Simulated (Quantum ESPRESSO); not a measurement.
# Dielectric function and optical constants of TlBr, part 2 of 3

Wanted: where TlBr starts to absorb, how strongly, and its refractive index.

Quantum ESPRESSO 7.5; DFT, PBE, plane waves with norm-conserving potentials (PseudoDojo), scalar-relativistic, independent-particle optical response without local fields and without the non-local commutator.

So far. Step 2 (Ground state): There is a gap, 1.86 eV on this mesh (points off the mesh can give less), so no carriers' term is needed.

## Step 3: Ground state with the final occupations

Level of this step: DFT, PBE, plane waves with norm-conserving potentials (PseudoDojo), scalar-relativistic, ground state (Quantum ESPRESSO).

The ground state once more, with the occupations that the first run showed to fit.

Input file scf.in:

```
&control
  calculation = 'scf'
  prefix = 'x'
  outdir = './tmp'
  pseudo_dir = './'
  verbosity = 'high'
/
&system
  ibrav = 0
  nat = 2
  ntyp = 2
  ecutwfc = 70
  occupations = 'fixed'
/
&electrons
  conv_thr = 1e-09
  electron_maxstep = 100
/
ATOMIC_SPECIES
  Tl 1.0 Tl.upf
  Br 1.0 Br.upf
CELL_PARAMETERS angstrom
  3.980000000000 0.000000000000 0.000000000000
  0.000000000000 3.980000000000 0.000000000000
  0.000000000000 0.000000000000 3.980000000000
ATOMIC_POSITIONS crystal
  Tl 0.000000000000 0.000000000000 0.000000000000
  Br 0.500000000000 0.500000000000 0.500000000000
K_POINTS automatic
  6 6 6 0 0 0
```

Run with:

```
$ mpirun -n 4 pw.x -nk 4 -in scf.in
```

The program printed:

```text
[banner, memory and clock lines left out]

     using ibrav=0 with symmetry is DISCOURAGED, use correct ibrav instead

     G-vector sticks info

     bravais-lattice index     =            0
     lattice parameter (alat)  =       7.5211  a.u.
     unit-cell volume          =     425.4473 (a.u.)^3
     number of atoms/cell      =            2
     number of atomic types    =            2
     number of electrons       =        20.00
     number of Kohn-Sham states=           10
     kinetic-energy cutoff     =      70.0000  Ry
     charge density cutoff     =     280.0000  Ry
     scf convergence threshold =      1.0E-09
     mixing beta               =       0.7000
     number of iterations used =            8  plain     mixing
     Exchange-correlation= PBE
                           (   1   4   3   4   0   0   0)

     celldm(1)=   7.521110  celldm(2)=   0.000000  celldm(3)=   0.000000
     celldm(4)=   0.000000  celldm(5)=   0.000000  celldm(6)=   0.000000

     crystal axes: (cart. coord. in units of alat)
               a(1) = (   1.000000   0.000000   0.000000 )
               a(2) = (   0.000000   1.000000   0.000000 )
               a(3) = (   0.000000   0.000000   1.000000 )

     reciprocal axes: (cart. coord. in units 2 pi/alat)
               b(1) = (  1.000000  0.000000  0.000000 )
               b(2) = (  0.000000  1.000000  0.000000 )
               b(3) = (  0.000000  0.000000  1.000000 )

     ./Tl.upf
     Pseudo is Norm-conserving + core correction, Zval = 13.0
     Generated using ONCVPSP code by D. R. Hamann
     Using radial grid of 2032 points,  6 beta functions with:
                l(1) =   0
                l(2) =   0
                l(3) =   1
                l(4) =   1
                l(5) =   2
                l(6) =   2

     ./Br.upf
     Pseudo is Norm-conserving + core correction, Zval =  7.0
     Generated using ONCVPSP code by D. R. Hamann
     Using radial grid of 1098 points,  6 beta functions with:
                l(1) =   0
                l(2) =   0
                l(3) =   1
                l(4) =   1
                l(5) =   2
                l(6) =   2

     atomic species   valence    mass     pseudopotential
     Tl               13.00     1.00000     Tl( 1.00)
     Br                7.00     1.00000     Br( 1.00)

     48 Sym. Ops., with inversion, found

                                    s                        frac. trans.

     [... symmetry matrices left out ...]
   Cartesian axes

     site n.     atom                  positions (alat units)
         1        Tl     tau(   1) = (   0.0000000   0.0000000   0.0000000  )
         2        Br     tau(   2) = (   0.5000000   0.5000000   0.5000000  )

   Crystallographic axes

     site n.     atom                  positions (cryst. coord.)
         1        Tl     tau(   1) = (  0.0000000  0.0000000  0.0000000  )
         2        Br     tau(   2) = (  0.5000000  0.5000000  0.5000000  )

     number of k points=    20
                       cart. coord. in units 2pi/alat
        k(    1) = (   0.0000000   0.0000000   0.0000000), wk =   0.0092593
        k(    2) = (   0.0000000   0.0000000   0.1666667), wk =   0.0555556
        k(    3) = (   0.0000000   0.0000000   0.3333333), wk =   0.0555556
        k(    4) = (   0.0000000   0.0000000  -0.5000000), wk =   0.0277778
        k(    5) = (   0.0000000   0.1666667   0.1666667), wk =   0.1111111
        k(    6) = (   0.0000000   0.1666667   0.3333333), wk =   0.2222222
        k(    7) = (   0.0000000   0.1666667  -0.5000000), wk =   0.1111111
        k(    8) = (   0.0000000   0.3333333   0.3333333), wk =   0.1111111
        k(    9) = (   0.0000000   0.3333333  -0.5000000), wk =   0.1111111
        k(   10) = (   0.0000000  -0.5000000  -0.5000000), wk =   0.0277778
        k(   11) = (   0.1666667   0.1666667   0.1666667), wk =   0.0740741
        k(   12) = (   0.1666667   0.1666667   0.3333333), wk =   0.2222222
        k(   13) = (   0.1666667   0.1666667  -0.5000000), wk =   0.1111111
        k(   14) = (   0.1666667   0.3333333   0.3333333), wk =   0.2222222
        k(   15) = (   0.1666667   0.3333333  -0.5000000), wk =   0.2222222
        k(   16) = (   0.1666667  -0.5000000  -0.5000000), wk =   0.0555556
[...]
cryst. coord.
[...]
k(   13) = (   0.1666667   0.1666667  -0.5000000), wk =   0.1111111
        k(   14) = (   0.1666667   0.3333333   0.3333333), wk =   0.2222222
        k(   15) = (   0.1666667   0.3333333  -0.5000000), wk =   0.2222222
        k(   16) = (   0.1666667  -0.5000000  -0.5000000), wk =   0.0555556
        k(   17) = (   0.3333333   0.3333333   0.3333333), wk =   0.0740741
        k(   18) = (   0.3333333   0.3333333  -0.5000000), wk =   0.1111111
        k(   19) = (   0.3333333  -0.5000000  -0.5000000), wk =   0.0555556
        k(   20) = (  -0.5000000  -0.5000000  -0.5000000), wk =   0.0092593

     Dense  grid:    33641 G-vectors     FFT dimensions: (  45,  45,  45)

     Initial potential from superposition of free atoms

     starting charge      19.9950, renormalised to      20.0000
     Starting wfcs are   13 randomized atomic wfcs

     Self-consistent Calculation

     iteration #  1     ecut=    70.00 Ry     beta= 0.70
     Davidson diagonalization with overlap

            55 MiB given to the printing process from OS
            26 MiB allocation reported by mallinfo(arena+hblkhd)
------------------
     ethr =  1.00E-02,  avg # of iterations =  1.0

     Threshold (ethr) on eigenvalues was too large:
     Diagonalizing with lowered threshold

     Davidson diagonalization with overlap

            59 MiB given to the printing process from OS
            29 MiB allocation reported by mallinfo(arena+hblkhd)
------------------
     ethr =  3.20E-04,  avg # of iterations =  1.9

     total energy              =    -153.17828710 Ry
     estimated scf accuracy    <       0.05962963 Ry

     iteration #  2     ecut=    70.00 Ry     beta= 0.70
     Davidson diagonalization with overlap

            68 MiB given to the printing process from OS
            39 MiB allocation reported by mallinfo(arena+hblkhd)
------------------
     ethr =  2.98E-04,  avg # of iterations =  3.0

     total energy              =    -153.19889367 Ry
     estimated scf accuracy    <       0.02404919 Ry

     iteration #  3     ecut=    70.00 Ry     beta= 0.70
     Davidson diagonalization with overlap

            69 MiB given to the printing process from OS
            40 MiB allocation reported by mallinfo(arena+hblkhd)
------------------
     ethr =  1.20E-04,  avg # of iterations =  2.0

     total energy              =    -153.20273031 Ry
     estimated scf accuracy    <       0.00039972 Ry

     iteration #  4     ecut=    70.00 Ry     beta= 0.70
     Davidson diagonalization with overlap

            71 MiB given to the printing process from OS
            41 MiB allocation reported by mallinfo(arena+hblkhd)
------------------
     ethr =  2.00E-06,  avg # of iterations =  4.7

     total energy              =    -153.20305411 Ry
     estimated scf accuracy    <       0.00042836 Ry

     iteration #  5     ecut=    70.00 Ry     beta= 0.70
     Davidson diagonalization with overlap

            72 MiB given to the printing process from OS
            42 MiB allocation reported by mallinfo(arena+hblkhd)
------------------
     ethr =  2.00E-06,  avg # of iterations =  2.0

     total energy              =    -153.20308813 Ry
     estimated scf accuracy    <       0.00003039 Ry

     iteration #  6     ecut=    70.00 Ry     beta= 0.70
     Davidson diagonalization with overlap

            73 MiB given to the printing process from OS
            43 MiB allocation reported by mallinfo(arena+hblkhd)
------------------
     ethr =  1.52E-07,  avg # of iterations =  3.6

     total energy              =    -153.20310463 Ry
     estimated scf accuracy    <       0.00000931 Ry

     iteration #  7     ecut=    70.00 Ry     beta= 0.70
     Davidson diagonalization with overlap

            74 MiB given to the printing process from OS
            44 MiB allocation reported by mallinfo(arena+hblkhd)
------------------
     ethr =  4.65E-08,  avg # of iterations =  2.0

     total energy              =    -153.20310528 Ry
     estimated scf accuracy    <       0.00000106 Ry

     iteration #  8     ecut=    70.00 Ry     beta= 0.70
     Davidson diagonalization with overlap

            75 MiB given to the printing process from OS
            45 MiB allocation reported by mallinfo(arena+hblkhd)
------------------
     ethr =  5.31E-09,  avg # of iterations =  3.4

     total energy              =    -153.20310553 Ry
     estimated scf accuracy    <       0.00000002 Ry

     iteration #  9     ecut=    70.00 Ry     beta= 0.70
     Davidson diagonalization with overlap

            76 MiB given to the printing process from OS
            46 MiB allocation reported by mallinfo(arena+hblkhd)
------------------
     ethr =  1.21E-10,  avg # of iterations =  4.0

     End of self-consistent calculation

          k = 0.0000 0.0000 0.0000 (  4169 PWs)   bands (ev):

    -8.4066  -4.7708  -4.7708  -4.5940  -4.5940  -4.5940   0.6768   4.0289
     4.0289   4.0289

     occupation numbers
     1.0000   1.0000   1.0000   1.0000   1.0000   1.0000   1.0000   1.0000
     1.0000   1.0000

          k = 0.0000 0.0000 0.1667 (  4188 PWs)   bands (ev):

    -8.3504  -4.7683  -4.7379  -4.6092  -4.6092  -4.5926   0.4484   4.1434
     4.1434   4.1858

     occupation numbers
     1.0000   1.0000   1.0000   1.0000   1.0000   1.0000   1.0000   1.0000
     1.0000   1.0000

          k = 0.0000 0.0000 0.3333 (  4200 PWs)   bands (ev):

    -8.2324  -4.7631  -4.6743  -4.6393  -4.6393  -4.5899   0.0058   4.3916
     4.3916   4.7363

     occupation numbers
     1.0000   1.0000   1.0000   1.0000   1.0000   1.0000   1.0000   1.0000
     1.0000   1.0000

          k = 0.0000 0.0000-0.5000 (  4220 PWs)   bands (ev):

    -8.1703  -4.7605  -4.6542  -4.6542  -4.6440  -4.5885  -0.2073   4.5276
     4.5276   5.3264

     occupation numbers
     1.0000   1.0000   1.0000   1.0000   1.0000   1.0000   1.0000   1.0000
     1.0000   1.0000

          k = 0.0000 0.1667 0.1667 (  4176 PWs)   bands (ev):

    -8.3005  -4.7512  -4.7184  -4.6185  -4.6094  -4.6048   0.3852   3.5649
     4.2382   4.7753

     occupation numbers
     1.0000   1.0000   1.0000   1.0000   1.0000   1.0000   1.0000   1.0000
     1.0000   1.0000

     [... further k points left out ...]

     highest occupied level (ev):     5.3264

!    total energy              =    -153.20310554 Ry
     estimated scf accuracy    <          1.9E-10 Ry

     The total energy is the sum of the following terms:
     one-electron contribution =     -30.89342157 Ry
     hartree contribution      =      28.06034615 Ry
     xc contribution           =     -48.72503364 Ry
     ewald contribution        =    -101.64499649 Ry

     convergence has been achieved in   9 iterations

     XML data file, charge density, pseudopotentials, collected wavefunctions

                                        0.00s GPU  (     189 calls)
```

It took 5 s on 4 MPI ranks of Arm Neoverse V1, shared host; peak memory 0.08 GiB.

## Step 4: Bands on the whole mesh, 9×9×9

The response needs many more empty bands than the density does.

This step: DFT, PBE, plane waves with norm-conserving potentials (PseudoDojo), scalar-relativistic, bands at fixed density (Quantum ESPRESSO 7.5).

nscf.in, as its differences from scf.in of step 3:

```diff
@@ -1,3 +1,3 @@
 &control
-  calculation = 'scf'
+  calculation = 'nscf'
   prefix = 'x'
@@ -5,3 +5,2 @@
   pseudo_dir = './'
-  verbosity = 'high'
 /
@@ -13,2 +12,5 @@
   occupations = 'fixed'
+  nbnd = 35
+  nosym = .true.
+  noinv = .true.
 /
@@ -17,2 +19,3 @@
   electron_maxstep = 100
+  diago_full_acc = .true.
 /
@@ -29,2 +32,2 @@
 K_POINTS automatic
-  6 6 6 0 0 0
+  9 9 9 0 0 0
```

Run with:

```
$ mpirun -n 4 pw.x -nk 4 -in nscf.in
```

The program printed:

```text
[banner, memory and clock lines left out]

     Atomic positions and unit cell read from directory:

     G-vector sticks info

     bravais-lattice index     =            0
     lattice parameter (alat)  =       7.5211  a.u.
     unit-cell volume          =     425.4473 (a.u.)^3
     number of atoms/cell      =            2
     number of atomic types    =            2
     number of electrons       =        20.00
     number of Kohn-Sham states=           35
     kinetic-energy cutoff     =      70.0000  Ry
     charge density cutoff     =     280.0000  Ry
     Exchange-correlation= PBE
                           (   1   4   3   4   0   0   0)

     celldm(1)=   7.521110  celldm(2)=   0.000000  celldm(3)=   0.000000
     celldm(4)=   0.000000  celldm(5)=   0.000000  celldm(6)=   0.000000

     crystal axes: (cart. coord. in units of alat)
               a(1) = (   1.000000   0.000000   0.000000 )
               a(2) = (   0.000000   1.000000   0.000000 )
               a(3) = (   0.000000   0.000000   1.000000 )

     reciprocal axes: (cart. coord. in units 2 pi/alat)
               b(1) = (  1.000000  0.000000  0.000000 )
               b(2) = (  0.000000  1.000000  0.000000 )
               b(3) = (  0.000000  0.000000  1.000000 )

     ./Tl.upf
     Pseudo is Norm-conserving + core correction, Zval = 13.0
     Generated using ONCVPSP code by D. R. Hamann
     Using radial grid of 2032 points,  6 beta functions with:
                l(1) =   0
                l(2) =   0
                l(3) =   1
                l(4) =   1
                l(5) =   2
                l(6) =   2

     ./Br.upf
     Pseudo is Norm-conserving + core correction, Zval =  7.0
     Generated using ONCVPSP code by D. R. Hamann
     Using radial grid of 1098 points,  6 beta functions with:
                l(1) =   0
                l(2) =   0
                l(3) =   1
                l(4) =   1
                l(5) =   2
                l(6) =   2

     atomic species   valence    mass     pseudopotential
     Tl               13.00     1.00000     Tl( 1.00)
     Br                7.00     1.00000     Br( 1.00)

     No symmetry found

   Cartesian axes

     site n.     atom                  positions (alat units)
         1        Tl     tau(   1) = (   0.0000000   0.0000000   0.0000000  )
         2        Br     tau(   2) = (   0.5000000   0.5000000   0.5000000  )

     number of k points=   729

     Number of k-points >= 100: set verbosity='high' to print them.

     Dense  grid:    33641 G-vectors     FFT dimensions: (  45,  45,  45)

     The potential is recalculated from file :

     Starting wfcs are   13 randomized atomic wfcs +   22 random wfcs

     Band Structure Calculation
     Davidson diagonalization with overlap

     ethr =  5.00E-12,  avg # of iterations = 50.4

     End of band structure calculation

     Number of k-points >= 100: set verbosity='high' to print the bands.

     highest occupied, lowest unoccupied level (ev):     5.2228    7.3609

     XML data file, pseudopotentials, collected wavefunctions

                                        0.00s GPU  (    9640 calls)

[... left out ...]
ulation
     Davidson diagonalization with overlap

     ethr =  5.00E-12,  avg # of iterations = 50.4

     End of band structure calculation

     Number of k-points >= 100: set verbosity='high' to print the bands.

     highest occupied, lowest unoccupied level (ev):     5.2228    7.3609

     XML data file, pseudopotentials, collected wavefunctions

                                        0.00s GPU  (    9640 calls)
```

It took 7.4 min on 4 MPI ranks; peak memory 0.06 GiB; 29 min of CPU time.

[end of part 2 of 3]

[Machine, clock, banner and «Message from routine» lines are left out of the logs.]

[Logs are printed without paths, hosts, clocks, repeated set-up lines and the standing remarks that a program may print on its own settings, such as how far it seeks lower states.]

[Hosts, paths, dates, database ids (printed as entryN), source tags and the programs' standing remarks are cut or masked in the printed files.]
